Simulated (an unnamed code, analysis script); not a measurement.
# CmSe2: anisotropy, cost against accuracy

Aim: the energy of CmSe2 against the direction of its moments, and how it hangs on mesh and method.

Calculated with the unnamed code; PBE, PAW set soft_2.

In doubt: an open 5f shell, unless half filled, can sit in one of many states, so energies may not be the lowest and differences between runs may mislead.

### Step 1. The starting structure

It takes space group P4/nmm (No. 129, tetragonal). Conventional cell: a = 4.096 Å, b = 4.096 Å, c = 8.369 Å, α = 90.00°, β = 90.00°, γ = 90.00°. Cm has 9 Se at 3.01 to 3.05 Å nearest. Nearest to Se lie 4 Se at 2.90 Å and 4 Cm at 3.05 Å. Nearest to Se lie 5 Cm at 3.01 Å. Farther neighbours and most contacts between anions are not listed.

The cell of this run holds 6 atoms, 2 of them with a starting moment; values «a cell» refer to the cell of the run in question.

### Step 2. Collinear start 1: ferro ++

The order that a run ends on hangs on its start, so several orders are typed and the lowest is carried on.

Input file input.yaml:

```yaml
crystal:
  lattice:
    - [4.096, 0.0, 0.0]
    - [0.0, 4.096, 0.0]
    - [0.0, 0.0, 8.369]
  atoms:
    - { symbol: Cm, position: [0.5, 0.0, 0.27], spin: 7.0 }
    - { symbol: Cm, position: [0.0, 0.5, 0.73], spin: 7.0 }
    - { symbol: Se, position: [0.0, 0.0, 0.0] }
    - { symbol: Se, position: [0.5, 0.5, 0.0] }
    - { symbol: Se, position: [0.5, 0.0, 0.63] }
    - { symbol: Se, position: [0.0, 0.5, 0.37] }
magnetization:
  spin_polarized: true
kpoints:
  mp_grid: { grid: [6, 6, 4] }
hamiltonian:
  xc: pbe
scf:
  occupations: { method: fermi_dirac, width: 0.03 }
  max_iter: 120
  convergence: { dr2_threshold: 1.0e-08 }
  lower_state_search: "off"
output:
  write_density: true
  write_potential: true
  elf: true
  volumetric_format: npy
```

Command:

```bash
$ dft run input.yaml --threads 1 --pin off --max-ram 2048MiB --backend cpu --events-out ev --progress --plain --runs-dir out
```

Numbers of over 12 decimals in the logs are rounded to 6 here.

What it wrote:

```text
Engine: dft, aarch64-unknown-linux-gnu
Pseudopotentials: kind: paw
Pseudopotential: Cm, paw, valence charge 18, recommended cutoff 420 eV (normal), Cm.paw
Pseudopotential: Se, paw, valence charge 16, recommended cutoff 420 eV (normal), Se.paw
Functional definition: PBE
  parameter kappa = 0.804
  parameter beta = 0.066725
  exchange = pbe_x(kappa = kappa, mu = beta*pi^2/3)
  correlation = pbe_c(beta = beta)
Crystal: 6 atoms, lattice volume = 140.409 Å³
Basis set: ecut = 420 eV, 2731 PW (Γ)
Bands: 69, of which v1, the nominal top of the filled ones, is band 50 counted from 1 (49 counted from 0)
Symmetry: 16 space group operations
Space group: P4/nmm (ITA 129), of the structure as read, at distance tolerance 5.2e-5 Å
Magnetic group: BNS 129.411 (UNI 1071), of the structure as read, at distance tolerance 5.2e-5 Å
k-points: 30 of 144
Non-local potential: Cm, projectors of the file, l = 0: 3, l = 1: 2, l = 2: 2, l = 3: 3
Non-local potential: Se, projectors of the file, l = 0: 2, l = 1: 2, l = 2: 3, l = 3: 1
PAW form: soft (Blöchl's): semilocal exchange-correlation on the pseudo side does not see the compensation charge
PAW one-centre angular grid: Cm, 590 points (default); XC on 64 Gauss nodes
PAW one-centre angular grid: Se, 590 points (default); XC on 64 Gauss nodes
Initial density: superposition of atomic densities (chi_scale 0.1, normalization cell, long waves kept (reshape's long-wave potential 0.34 eV rms))
Starting moments: Σ|m| = 14 μB on 2 of 6 sites
Initial wavefunctions: pseudopotential atomic-orbital guess
Functional: x = pbe(κ = 0.804, μ = 0.219515), c = pbe(β = 0.066725)
SCF iter   1: F=—  HF=-54308.033702 eV  |F-HF|=—  |Δ(HF+E_count)|=         —  Δρ=4.52e-1 (↑1.48e-1 ↓4.52e-1)  dr2=7.97e2  dr2_m=3.62e1  M=1.731 μB ∫|m|=1.749 μB  β_m=0.03  ethr=3.10e-3  ⟨swp⟩=5.8  Hψ=12976  notcnv=0  defer=15
Mixer restart at iter 1: flushing history
preconditioner: auto → Kerker (q_TF=auto, 2.578 Å⁻¹)  [metal: Δε(μ)=0.021 eV  Ē_g=11.691 eV  σ=0.030 eV  W_gap=0.17  n_scr=38 (ndim 8)  ℏωp=23.5 eV  f_vac=0.000  D(μ)=4.70/eV (n_scr^D=38)]
spin=Collinear: Kerker preconditioning applied to the charge; magnetization (m = ρ↑ − ρ↓) channel mixes plain (no charge-response kernel on spin).
SCF iter   2: F=—  HF=-54296.723728 eV  |F-HF|=—  |Δ(HF+E_count)|=    1.13e1  Δρ=3.93e-1 (↑1.39e-1 ↓3.93e-1)  dr2=6.54e2  dr2_m=2.58e1  M=2.613 μB ∫|m|=2.639 μB  β_m=0.03  ethr=3.10e-3  ⟨swp⟩=2.0  Hψ=6281  notcnv=0  defer=584
Mixer restart at iter 2: flushing history
SCF iter   3: F=—  HF=-54287.496484 eV  |F-HF|=—  |Δ(HF+E_count)|=    9.23e0  Δρ=2.53e-1 (↑1.26e-1 ↓2.53e-1)  dr2=3.69e2  dr2_m=7.58e0  M=6.007 μB ∫|m|=6.017 μB  β_m=0.04  ethr=3.10e-3  ⟨swp⟩=2.0  Hψ=6140  notcnv=0  defer=574
Mixer restart at iter 3: flushing history
SCF iter   4: F=—  HF=-54280.899661 eV  |F-HF|=—  |Δ(HF+E_count)|=    6.60e0  Δρ=1.18e-1 (↑1.14e-1 ↓1.18e-1)  dr2=1.62e2  dr2_m=1.62e0  M=9.059 μB ∫|m|=9.062 μB  β_m=0.08  ethr=3.10e-3  ⟨swp⟩=2.0  Hψ=6062  notcnv=0  defer=527
Mixer restart at iter 4: flushing history
SCF iter   5: F=—  HF=-54276.616416 eV  |F-HF|=—  |Δ(HF+E_count)|=    4.28e0  Δρ=1.02e-1 (↑1.02e-1 ↓5.79e-2)  dr2=5.46e1  dr2_m=5.30e0  M=11.765 μB ∫|m|=11.769 μB  β_m=0.77  ethr=3.10e-3  ⟨swp⟩=2.3  Hψ=5631  notcnv=0  defer=484
Mixer restart at iter 5: flushing history
[...]
spin-set hold released at iteration 9 (site moments contracting): the magnetisation degrees of freedom join the quasi-Newton model from the next iteration; the mixer history was flushed
[...]
SCF iter  13: F=—  HF=-54273.812189 eV  |F-HF|=—  |Δ(HF+E_count)|=   1.34e-2  Δρ=2.79e-3 (↑2.01e-3 ↓2.79e-3)  dr2=1.19e-1  dr2_m=6.54e-4  M=13.802 μB ∫|m|=14.040 μB  β_m=0.76  ethr=2.22e-4  ⟨swp⟩=2.3  Hψ=4898  notcnv=0  defer=447
SCF iter  14: F=—  HF=-54273.793109 eV  |F-HF|=—  |Δ(HF+E_count)|=   1.91e-2  Δρ=8.41e-4 (↑4.52e-4 ↓8.41e-4)  dr2=9.34e-3  dr2_m=1.27e-4  M=13.808 μB ∫|m|=14.055 μB  β_m=0.84  ethr=1.19e-4  ⟨swp⟩=2.7  Hψ=5668  notcnv=0  defer=458
SCF iter  15: F=—  HF=-54273.791859 eV  |F-HF|=—  |Δ(HF+E_count)|=   1.25e-3  Δρ=3.15e-4 (↑3.15e-4 ↓2.39e-4)  dr2=5.18e-4  dr2_m=8.78e-6  M=13.814 μB ∫|m|=14.058 μB  β_m=0.92  ethr=9.34e-6  ⟨swp⟩=2.2  Hψ=5716  notcnv=0  defer=462
SCF iter  16: F=—  HF=-54273.791984 eV  |F-HF|=—  |Δ(HF+E_count)|=   1.25e-4  Δρ=1.92e-4 (↑1.39e-4 ↓1.92e-4)  dr2=2.17e-4  dr2_m=2.29e-6  M=13.815 μB ∫|m|=14.059 μB  β_m=0.84  ethr=5.18e-7  ⟨swp⟩=2.0  Hψ=6610  notcnv=0  defer=462
SCF iter  17: F=—  HF=-54273.791932 eV  |F-HF|=—  |Δ(HF+E_count)|=   5.26e-5  Δρ=6.01e-5 (↑6.01e-5 ↓4.72e-5)  dr2=2.07e-5  dr2_m=7.43e-7  M=13.815 μB ∫|m|=14.058 μB  β_m=0.92  ethr=2.17e-7  ⟨swp⟩=2.0  Hψ=5937  notcnv=0  defer=462
SCF iter  18: F=—  HF=-54273.791945 eV  |F-HF|=—  |Δ(HF+E_count)|=   1.29e-5  Δρ=2.12e-5 (↑2.12e-5 ↓1.84e-5)  dr2=3.15e-6  dr2_m=2.10e-8  M=13.815 μB ∫|m|=14.058 μB  β_m=0.96  ethr=2.07e-8  ⟨swp⟩=2.0  Hψ=4875  notcnv=0  defer=462
SCF iter  19: F=—  HF=-54273.791946 eV  |F-HF|=—  |Δ(HF+E_count)|=   1.42e-6  Δρ=7.92e-6 (↑7.92e-6 ↓7.51e-6)  dr2=4.04e-7  dr2_m=1.62e-9  M=13.815 μB ∫|m|=14.058 μB  β_m=0.86  ethr=3.15e-9  ⟨swp⟩=2.0  Hψ=6646  notcnv=0  defer=462
SCF iter  20: F=—  HF=-54273.791946 eV  |F-HF|=—  |Δ(HF+E_count)|=   1.18e-7  Δρ=3.14e-6 (↑2.93e-6 ↓3.14e-6)  dr2=8.85e-8  dr2_m=4.07e-10  M=13.815 μB ∫|m|=14.058 μB  β_m=0.84  ethr=4.04e-10  ⟨swp⟩=2.0  Hψ=6615  notcnv=0  defer=462
SCF iter  21: F=—  HF=-54273.791946 eV  |F-HF|=—  |Δ(HF+E_count)|=   1.72e-9  Δρ=1.36e-6 (↑1.36e-6 ↓1.36e-6)  dr2=1.66e-8  dr2_m=5.17e-11  M=13.815 μB ∫|m|=14.058 μB  β_m=0.89  ethr=8.85e-11  ⟨swp⟩=2.0  Hψ=6616  notcnv=0  defer=462
SCF iter  22: F=-54273.791946 eV  HF=-54273.791946 eV  |F-HF|=1.71e-9  |Δ(HF+E_count)|=  9.24e-10  Δρ=6.06e-7 (↑6.06e-7 ↓4.32e-7)  dr2=2.10e-9  dr2_m=2.85e-11  M=13.815 μB ∫|m|=14.058 μB  ethr=1.00e-11  ⟨swp⟩=9.1  Hψ=14359  notcnv=0
SCF 1 converged in 22 iterations: F = -54273.791946 eV  dr2 = 2.10e-9
  greatest PAW one-centre occupation: 1.000 electrons in one spin orbital (limit 2), on the Se atom at site 3 (counted from 0), in its partial waves of l = 2
SCF converged after 22 iterations
Magnetization: 13.8150 μB (56.9075 up, 43.0925 down)
Absolute magnetization: 14.0520 μB (∫|ρ↑−ρ↓|, with the PAW one-centre terms)
Spin contamination: 0.1514 ħ² per cell (⟨S²⟩ above its minimum at these occupations)
Per-site moments (μB) at R_I (Å): [(6.693757, 1.2427965), (6.693757, 1.242796), (-0.037117, 1.194728), (-0.037117, 1.194728), (-0.00334349, 1.2427965), (-0.00334349, 1.242796)]
Free energy (F): -54273.791946 eV
Harris-Foulkes:  -54273.791946 eV  (|F-HF|=1.71e-9)
Internal energy: -54273.787155 eV  (E = F + TS)
E sigma→0 (E₀):  -54273.789551 eV
Entropy (-TS):   -0.004791 eV (-0.799 meV/atom)
Fermi energy:    13.078369 eV
--- Per-component energies (eV) ---
  E_band       = -1253.673447
  E_kinetic    = 1190.786472
  E_local      = -12130.604865  (includes V_loc(G=0)·N_el)
  E_nonlocal   = -813.418245
  E_hartree    = 5683.074757
  E_xc         = -771.823591
  E_vxc        = -781.270385  (∫ρ·V_xc dr)
  E_paw        = -35460.736130  (= ΣΔE_a)
  E_vpaw       = -85.314589  (= ΣTr[D̂ρ^β])
  E_aug_tail   = -0.002458  (compensation charges beyond the density's cutoff)
  E_ewald      = -11971.063094
  E_smearing   = -0.004791  (= −TS)
  E_closure    = -0.000000  (closes the sum)
  Σ components = -54273.791946   (vs F -54273.791946, Δ=0.00e0)
--- Band table (eV; the first three rows and the last of 60) ---
  k-point 0 ↑: bands = [... 46 lower, 10.2415, 10.3359, 10.3437, 10.3437, 10.9739, 11.2797, 11.2797, 12.5290, ... 15 higher]
  k-point 1 ↑: bands = [... 46 lower, 10.2290, 10.3615, 10.3920, 10.3920, 10.8969, 11.2357, 11.2357, 11.8655, ... 15 higher]
  k-point 2 ↑: bands = [... 46 lower, 10.2507, 10.4133, 10.4317, 10.4317, 10.8215, 11.1909, 11.1909, 11.2130, ... 15 higher]
  k-point 29 ↓: bands = [... 46 lower, 13.9946, 13.9946, 14.0112, 14.0112, 14.0874, 14.0874, 14.2231, 14.2231, ... 15 higher]
```

Elapsed: 64 s, on 1 thread of Arm Neoverse V2, shared host; peak memory 0.66 GiB.

In the SCF lines HF is the Harris–Foulkes energy and dr2 the Hartree energy of the density residual, in eV; the loop may stop once dr2 is under the threshold and the program's other checks hold. Hψ counts applications of the Hamiltonian.

It ends ferromagnetic, with 6.69 μB on the largest site.

### Step 3. Collinear start 2: antiferro +-

A self-consistent run from these starting moments shows which magnetic state they lead to.

input.yaml, the sections that differ from step 2:

```yaml
crystal:
  lattice:
    - [4.096, 0.0, 0.0]
    - [0.0, 4.096, 0.0]
    - [0.0, 0.0, 8.369]
  atoms:
    - { symbol: Cm, position: [0.5, 0.0, 0.27], spin: 7.0 }
    - { symbol: Cm, position: [0.0, 0.5, 0.73], spin: -7.0 }
    - { symbol: Se, position: [0.0, 0.0, 0.0] }
    - { symbol: Se, position: [0.5, 0.5, 0.0] }
    - { symbol: Se, position: [0.5, 0.0, 0.63] }
    - { symbol: Se, position: [0.0, 0.5, 0.37] }
# magnetization, kpoints, hamiltonian, scf: as in step 2
# output: removed
```

What it wrote:

```text
[...]
Crystal: 6 atoms, lattice volume = 140.409 Å³
Basis set: ecut = 420 eV, 2731 PW (Γ)
Bands: 69, of which v1, the nominal top of the filled ones, is band 50 counted from 1 (49 counted from 0)
Symmetry: 8 space group operations
[...]
k-points: 30 of 144 (time reversal used)
[...]
Starting moments: Σ|m| = 14 μB on 2 of 6 sites
[...]
Per-site moments (μB) at R_I (Å): [(6.670459, 1.2427965), (-6.670455, 1.242796), (-9.314557236232745e-7, 1.194728), (-9.314557240828205e-7, 1.194728), (0.00383921, 1.2427965), (-0.00384143, 1.242796)]
Free energy (F): -54273.795652 eV
[...]
Internal energy: -54273.794824 eV  (E = F + TS)
E sigma→0 (E₀):  -54273.795238 eV
Entropy (-TS):   -0.000828 eV (-0.138 meV/atom)
Fermi energy:    13.086695 eV
[...]
[key lines of the parts left out:]
SCF converged after 22 iterations
Magnetization: 0.0000 μB (50.0000 up, 50.0000 down)
```

It took 93 s on 1 thread; peak memory 0.65 GiB.

It ends antiferromagnetic, with 6.67 μB on the largest site.

### Step 4. Which start is lowest

```
 typed order  atoms        final state  energy (meV/atom)  largest moment (μB)
    ferro ++      6      ferromagnetic               0.62                 6.69
antiferro +-      6  antiferromagnetic               0.00                 6.67
```

The session goes on from the lowest state with moments found, typed antiferro +-.

Spin moment in the atom's sphere by atom:

| atom | spin moment in the atom's sphere (μB) |
| --- | --- |
| Cm1 | 6.67 |
| Cm2 | -6.67 |
| Se3 | 0.00 |
| Se4 | 0.00 |
| Se5 | 0.00 |
| Se6 | 0.00 |

Tables count atoms from 1; parts of the log count from 0.

### Step 5. Mesh refined

Levels at the Fermi energy are partly filled, so moments and energy differences can hang on the k-mesh, and the state is solved again on a denser one.

input.yaml, the sections that differ from step 3:

```yaml
crystal:
  lattice:
    - [4.096, 0.0, 0.0]
    - [0.0, 4.096, 0.0]
    - [0.0, 0.0, 8.369]
  atoms:
    - { symbol: Cm, position: [0.5, 0.0, 0.27], spin: 6.67 }
    - { symbol: Cm, position: [0.0, 0.5, 0.73], spin: -6.67 }
    - { symbol: Se, position: [0.0, 0.0, 0.0] }
    - { symbol: Se, position: [0.5, 0.5, 0.0] }
    - { symbol: Se, position: [0.5, 0.0, 0.63] }
    - { symbol: Se, position: [0.0, 0.5, 0.37] }
kpoints:
  mp_grid: { grid: [10, 10, 5] }
basis:
  ecutwfc: 420.0
checkpoint:
  read: start
  write: ck
  compress: false
  write_wavefunctions: false
  write_every: 100000
# magnetization, hamiltonian, scf: as in step 3
```

Command:

```bash
$ dft run input.yaml --threads 4 --pin off --max-ram 8192MiB --backend cpu --events-out ev --progress --plain --runs-dir out
```

What it wrote:

```text
[...]
Per-site moments (μB) at R_I (Å): [(6.670908, 1.2427965), (-6.670908, 1.242796), (-7.942328749888219e-9, 1.194728), (-7.942327955249484e-9, 1.194728), (0.00303764, 1.2427965), (-0.00303769, 1.242796)]
Free energy (F): -54273.787464 eV
[...]
Internal energy: -54273.783688 eV  (E = F + TS)
E sigma→0 (E₀):  -54273.785576 eV
Entropy (-TS):   -0.003777 eV (-0.629 meV/atom)
Fermi energy:    13.077532 eV
[...]
[key lines of the parts left out:]
SCF converged after 9 iterations
Magnetization: 0.0000 μB (50.0000 up, 50.0000 down)
```

Wall time 28 s (4 threads); peak memory 1.1 GiB; 1.7 min of CPU time.

Spin moment in the atom's sphere by atom:

```csv
atom,spin moment in the atom's sphere (μB)
Cm1,6.67
Cm2,-6.67
Se3,0.00
Se4,0.00
Se5,0.00
Se6,0.00
```

The run ends antiferromagnetic, with a net moment of 0 μB a cell.

The folder named start holds the saved collinear state.

[end of part 1 of 2]

[Logs and program files are shortened in this print: banners, set-up blocks, solver, clock and traceback lines can be left out without a mark of their own.]

[Logs are printed without paths, hosts, clocks, repeated set-up lines and the standing remarks that a program may print on its own settings, such as how far it seeks lower states.]

[Hosts, paths, dates, database ids (printed as entryN), source tags and the programs' standing remarks are cut or masked in the printed files.]
